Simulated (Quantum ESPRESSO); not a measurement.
Computed C K edges (Quantum ESPRESSO XSpectra, LDA, excited-electron core hole (neutral cell), supercells with 5.8 to 7.0 Å between holes, Lorentzian half width 0.4 eV up to 4 eV, rising linearly to 1.75 eV at 25 eV (folded afterwards from narrower runs), without spin-orbit coupling) of these absorbers are given in random order:
A. YNiC2 (Amm2): 1 C at 1.37 Å, 1 Ni at 1.93 Å and 1 Ni at 1.98 Å (distorted trigonal planar, site symmetry m)
B. HfC (Fm-3m): 6 Hf at 2.33 Å (octahedral, site symmetry m-3m)
C. TaC (Fm-3m): 6 Ta at 2.22 Å (octahedral, site symmetry m-3m)

Energy from 278.1 eV of photon energy (total-energy differences, less 6.7 eV, the free-atom term for the hole's spin); mean of 1 over the first 20 eV. In the free atom LDA prices this hole about 3 eV below PBE, which is itself good to a few eV.

```csv
E (eV),spectrum 1,spectrum 2,spectrum 3
-2.0,0.05,0.07,0.05
-1.5,0.06,0.09,0.05
-1.0,0.07,0.12,0.06
-0.5,0.09,0.18,0.08
0.0,0.12,0.37,0.10
0.5,0.17,0.57,0.13
1.0,0.32,0.69,0.19
1.5,0.65,0.80,0.34
2.0,0.96,0.84,0.76
2.5,1.17,1.07,1.22
3.0,1.28,1.14,1.54
3.5,1.46,1.21,1.47
4.0,1.56,1.37,1.19
4.5,1.59,1.56,1.07
5.0,1.33,1.69,1.10
5.5,1.08,1.41,1.19
6.0,0.94,1.16,1.34
6.5,0.94,1.04,1.51
7.0,0.96,1.05,1.58
7.5,1.10,1.18,1.45
8.0,1.29,1.33,1.12
8.5,1.41,1.50,0.86
9.0,1.47,1.59,0.69
9.5,1.55,1.74,0.68
10.0,1.66,1.92,0.81
10.5,1.69,1.88,0.94
11.0,1.62,1.63,1.03
11.5,1.45,1.41,1.07
12.0,1.36,1.29,1.04
12.5,1.37,1.15,1.04
13.0,1.35,0.96,1.06
13.5,1.19,0.80,1.07
14.0,1.00,0.71,1.02
14.5,0.83,0.64,0.96
15.0,0.71,0.58,0.92
15.5,0.61,0.55,0.88
16.0,0.54,0.53,0.84
16.5,0.51,0.49,0.81
17.0,0.49,0.43,0.80
17.5,0.48,0.37,0.79
18.0,0.45,0.33,0.79
18.5,0.40,0.32,0.78
19.0,0.35,0.33,0.77
19.5,0.32,0.36,0.76
20.0,0.30,0.39,0.76
20.5,0.31,0.41,0.76
21.0,0.33,0.42,0.76
21.5,0.35,0.43,0.75
22.0,0.36,0.45,0.73
22.5,0.37,0.49,0.70
23.0,0.37,0.55,0.67
23.5,0.37,0.60,0.65
24.0,0.38,0.64,0.62
24.5,0.41,0.68,0.61
25.0,0.45,0.73,0.59
25.5,0.50,0.80,0.58
26.0,0.54,0.88,0.57
26.5,0.57,0.93,0.56
27.0,0.59,0.96,0.54
27.5,0.63,0.96,0.53
28.0,0.68,0.93,0.51
28.5,0.75,0.87,0.50
29.0,0.82,0.79,0.49
29.5,0.88,0.71,0.48
30.0,0.91,0.64,0.47
30.5,0.91,0.57,0.46
31.0,0.88,0.52,0.45
31.5,0.82,0.48,0.45
32.0,0.74,0.44,0.46
```

The database entry behind the starting cell differs from later determinations by our own check (about 0.2 % long), so it need not match the best structure at ambient conditions.

Which spectrum belongs to which crystal?

Spectrum 1 is C (rising edge 279.6 eV, maxima 3.1 eV (1.61) and 9.1 eV (1.69) above its zero). Spectrum 2 is B (rising edge 278.8 eV, maxima 5.0 eV (1.69) and 10.2 eV (1.94) above its zero). Spectrum 3 is A (rising edge 280.1 eV, maxima 1.2 eV (1.58) and 5.1 eV (1.58) above its zero). After the best relative shift (up to 4 eV allowed) the most alike pair, TaC (Fm-3m) and HfC (Fm-3m), differs by 18 % r.m.s., the least alike, TaC (Fm-3m) and YNiC2 (Amm2), by 39 %. Between 0 and 20 eV on the axis shown, these two part most near 9.6 eV, where TaC (Fm-3m) is higher by 0.9. The rising edges span 1.3 eV, lowest for HfC (Fm-3m).

The starting moments shrank to 0.00 μB or less, so this is hardly a magnetic state. Lifetime broadening is put in by hand, and intensities beyond about 20 eV depend on it. Some cells keep the holes under 6.5 Å apart, so shapes are probably not fully converged. The structures are entries of the Crystallography Open Database and the Materials Project (computed), used as given.

Wall times in the study that this comes from, which may hold more runs than are used here, on shared hosts:

| program | run | level | formula | atoms | k-mesh | cutoff | core hole | hardware | runs | wall time |
| --- | --- | --- | --- | --- | --- | --- | --- | --- | --- | --- |
| Quantum ESPRESSO's pw.x | SCF | LDA | TaC | 2 | 10×10×10 | 43 Ry | – | 4 MPI ranks of Arm Neoverse V1 | 1 | 3.1 s |
| Quantum ESPRESSO's pw.x | SCF | LDA | TaC | 26 | 4×4×4 | 43 Ry | – | 4 MPI ranks of Arm Neoverse V1 | 1 | 9.2 min |
| Quantum ESPRESSO's pw.x | SCF | LDA | TaC | 26 | 4×4×4 | 43 Ry | XCH | 4 MPI ranks of Arm Neoverse V1 | 2 | 11 to 12 min each |
| Quantum ESPRESSO's xspectra.x | absorption spectrum | LDA | TaC | 26 | 5×5×5 | 43 Ry | XCH | 4 MPI ranks of Arm Neoverse V1 | 1 | 6.3 min |
| Quantum ESPRESSO's pw.x | SCF | LDA | HfC | 2 | 10×10×10 | 46 Ry | – | 4 MPI ranks of Arm Neoverse V1 | 1 | 6.6 s |
| Quantum ESPRESSO's pw.x | SCF | LDA | HfC | 16 | 5×5×5 | 46 Ry | – | 4 MPI ranks of Arm Neoverse V1 | 1 | 1.7 min |
| Quantum ESPRESSO's pw.x | SCF | LDA | HfC | 16 | 5×5×5 | 46 Ry | XCH | 4 MPI ranks of Arm Neoverse V1 | 2 | 89 to 90 s each |
| Quantum ESPRESSO's xspectra.x | absorption spectrum | LDA | HfC | 16 | 6×6×6 | 46 Ry | XCH | 4 MPI ranks of Arm Neoverse V1 | 1 | 5 min |
| Quantum ESPRESSO's pw.x | SCF | LDA, spin-polarised | YNiC2 | 4 | 7×8×8 | 43 Ry | – | 4 MPI ranks of Arm Neoverse V1 | 1 | 41 s |
| Quantum ESPRESSO's pw.x | SCF | LDA, spin-polarised | YNiC2 | 16 | 5×5×4 | 43 Ry | – | 4 MPI ranks of Arm Neoverse V1 | 1 | 3.4 min |
| Quantum ESPRESSO's ld1.x | pseudopotential | LDA | YNiC2 | 16 | – | – | XCH | 1 thread of Arm Neoverse V1 | 1 | 0.67 s |
| Quantum ESPRESSO's pw.x | SCF | LDA, spin-polarised | YNiC2 | 16 | 5×5×4 | 43 Ry | XCH | 4 MPI ranks of Arm Neoverse V1 | 2 | 5 to 5.1 min each |
| Quantum ESPRESSO's xspectra.x | absorption spectrum | LDA | YNiC2 | 16 | 5×5×5 | 43 Ry | XCH | 4 MPI ranks of Arm Neoverse V1 | 1 | 13 min |

Each time is that of one step. Some steps read the files of earlier runs, which need not all be listed here.

[Logs are printed without paths, hosts, clocks, repeated set-up lines and the standing remarks that a program may print on its own settings, such as how far it seeks lower states.]

[Hosts, paths, dates, database ids (printed as entryN), source tags and the programs' standing remarks are cut or masked in the printed files.]

[This study's Quantum ESPRESSO runs used version 7.5.]
